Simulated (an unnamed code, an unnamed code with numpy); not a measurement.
## SiC (Moissanite 3C): gap against imposed strain, fitted and tested on a withheld row

System: SiC (Moissanite 3C), 1 Si and 1 C in the cell. From the study “SiC (Moissanite 3C) under uniaxial strain along [110]”.

Method: DFT r2SCAN, scalar-relativistic, plane waves, PAW; PAW set soft_1 (unnamed code). Settings shared by all rows: cutoff 500 eV, 8×8×8 k-mesh. Under compression the gap changes by -106 meV for each per cent of compression (line through 5 points, worst residual 2 meV). Under tension the gap changes by -97 meV for each per cent of tension (line through 5 points, worst residual 1 meV). The strain splits the valence top: the next level lies 96 meV below it at -1 % and 17 meV below it at +1 %. Without spin–orbit coupling, spacings that are not well above its splitting, and the hole masses, are not those of the real crystal. Semilocal functionals usually give gaps that are too small, and light masses that are too light along with them.

Strain along [110] imposed, the two axes across it free; first free axis [1-10], second [001].

The table, with one value held back:

| imposed strain | gap (eV) |
| --- | --- |
| -0.02 | 1.4991 |
| -0.015 | 1.5547 |
| -0.01 | 1.6085 |
| -0.005 | 1.6604 |
| 0 | 1.7105 |
| 0.005 | 1.6642 |
| 0.01 | 1.6162 |
| 0.015 | 1.5673 |
| 0.02 | ? |

Q: What gap should the row at imposed strain = 0.02 hold? Fit a suitable law to the other rows.

**Law.** Strain of this kind splits degenerate edges, and another branch bounds the gap on each side of zero, so two straight lines meet in a kink at x = 0, where x is the imposed strain. In symbols, E_g = c0 + c1 min(x, 0) + c2 max(x, 0), with gap in eV.

**Fit.** Least squares on 8 rows gives c0 = 1.71243, c1 = 10.5763 and c2 = -9.65864.

| imposed strain | computed | fit | computed − fit |
| --- | --- | --- | --- |
| -0.02 | 1.4991 | 1.50090 | -0.00180 |
| -0.015 | 1.5547 | 1.55379 | 0.00091 |
| -0.01 | 1.6085 | 1.60667 | 0.00183 |
| -0.005 | 1.6604 | 1.65955 | 0.00085 |
| 0 | 1.7105 | 1.71243 | -0.00193 |
| 0.005 | 1.6642 | 1.66414 | 0.00006 |
| 0.01 | 1.6162 | 1.61584 | 0.00036 |
| 0.015 | 1.5673 | 1.56755 | -0.00025 |

The gap moves by -106 meV for each per cent of compression and by -96.6 meV for each per cent of tension.

**Prediction.** At imposed strain = 0.02 the law predicts 1.51926 eV. The computed value is 1.5172 eV, 0.00206 below the prediction (0.1 % of it). The row lies beyond the fitted rows, so this is an extrapolation. The miss is 1.7 times the rms residual of the fit, 0.00123.

Wall times in the study that this comes from, which may hold more runs than are used here (unnamed code, r2SCAN, SiC, 2 atoms, k-mesh 8×8×8, cutoff 500 eV), all on 4 threads of Intel Xeon at 2.70GHz, shared host:

| run | dense mesh | runs | wall time |
| --- | --- | --- | --- |
| SCF | – | 2 | 1.1 to 1.2 s each |
| cell relaxation | – | 2 | 1.7 to 3.6 s each |
| SCF, dense-mesh levels and bands, from a saved state | 16×16×16 | 1 | 2.8 s |
| SCF and states at listed k-points, from a saved state | – | 15 | 1.4 to 3.9 s each |
| relaxation of atoms | – | 17 | 5.8 to 8 s each |
| SCF, dense-mesh levels and bands, from a saved state | 8×8×8 | 8 | 2.3 to 3.6 s each |

Each time is that of one step. Some steps read the files of earlier runs, which need not all be listed here.

[Hosts, paths, dates, database ids (printed as entryN), source tags and the programs' standing remarks are cut or masked in the printed files.]
